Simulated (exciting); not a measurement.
BAsO4, space group I-4, O K edge of atom 2, with 1 B at 1.49 Å and 1 As at 1.66 Å (bent, 126°, site symmetry 1); the tensor is averaged over the atoms equivalent by symmetry. Method: exciting, all-electron LAPW+lo, LDA, exchange and screened direct term (singlet BSE), 3×3×4 shifted k points, 25 conduction bands, |G+q| up to 3 bohr⁻¹, full RPA screening with nempty = 50, Lorentzian half width 0.45 eV.

```xyz
6
Lattice="-2.2290 2.2290 3.3980 2.2290 -2.2290 3.3980 2.2290 2.2290 -3.3980" Properties=species:S:1:pos:R:3 pbc="T T T"
As    0.0000    0.0000    0.0000
O     3.2989    0.7133   -0.9514
O     1.5157    1.0699    4.3494
O    -1.0699    1.5157    2.4466
O     0.7133    1.1591    0.9514
B     0.0000    2.2290    1.6990
```

Energy from the Kohn–Sham onset, core level to the lowest empty state found on the meshes used; scaled to the maximum of the polarisation mean:

```tsv
E (eV)	curve 1	curve 2
-6.5	0.02	0.02
-6.0	0.03	0.03
-5.5	0.03	0.04
-5.0	0.05	0.05
-4.5	0.07	0.07
-4.0	0.11	0.12
-3.5	0.23	0.24
-3.0	0.61	0.65
-2.5	0.86	0.91
-2.0	0.35	0.37
-1.5	0.21	0.20
-1.0	0.22	0.20
-0.5	0.36	0.31
0.0	0.52	0.42
0.5	0.72	0.51
1.0	0.81	0.63
1.5	0.44	0.52
2.0	0.47	0.68
2.5	0.41	0.66
3.0	0.33	0.62
3.5	0.33	0.66
4.0	0.35	0.67
4.5	0.58	0.64
5.0	0.82	0.66
5.5	0.72	0.63
6.0	0.52	0.55
6.5	0.42	0.50
7.0	0.36	0.42
7.5	0.31	0.34
8.0	0.27	0.28
8.5	0.26	0.23
9.0	0.23	0.20
9.5	0.21	0.17
10.0	0.21	0.15
10.5	0.21	0.13
11.0	0.24	0.14
11.5	0.26	0.15
12.0	0.28	0.14
12.5	0.22	0.12
13.0	0.16	0.13
13.5	0.15	0.13
14.0	0.15	0.13
14.5	0.14	0.16
15.0	0.11	0.15
15.5	0.12	0.16
16.0	0.11	0.16
16.5	0.11	0.14
17.0	0.12	0.13
17.5	0.11	0.13
18.0	0.12	0.15
18.5	0.10	0.14
19.0	0.10	0.13
```

The database entry behind the starting cell is an old determination (1934), so it need not match the best structure at ambient conditions.

The curves are the diagonal elements of Im ε for ε ∥ c and ⊥ c. Which is which?

Curve 1: ε ∥ c, maxima -2.7 eV (0.96), 0.8 eV (0.89) and 5.1 eV (0.83); 2 lower ones aren't listed. Curve 2: ε ⊥ c, maxima -2.7 eV (1.02), 2.1 eV (0.72) and 3.7 eV (0.69); 3 lower ones aren't listed. A K edge probes the empty p states along ε, which follow the bonds' lengths and directions.

Wall times in the study that this comes from, which may hold more runs than are used here (exciting, LDA, LAPW, BAsO4, 6 atoms), all on 2 MPI ranks of Arm Neoverse V2, shared host:

| run | k-mesh | empty bands | runs | wall time |
| --- | --- | --- | --- | --- |
| SCF | 4×4×4 | – | 2 | 6.6 to 7.1 min each |
| core-level BSE | 3×3×4 | 25 | 1 | 24 min |

Each time is that of one step. Some steps read the files of earlier runs, which need not all be listed here.

[Banner, clock and machine lines of the logs are left out without a mark of their own.]

[Logs are printed without paths, hosts, clocks, repeated set-up lines and the standing remarks that a program may print on its own settings, such as how far it seeks lower states.]

[Hosts, paths, dates, database ids (printed as entryN), source tags and the programs' standing remarks are cut or masked in the printed files.]
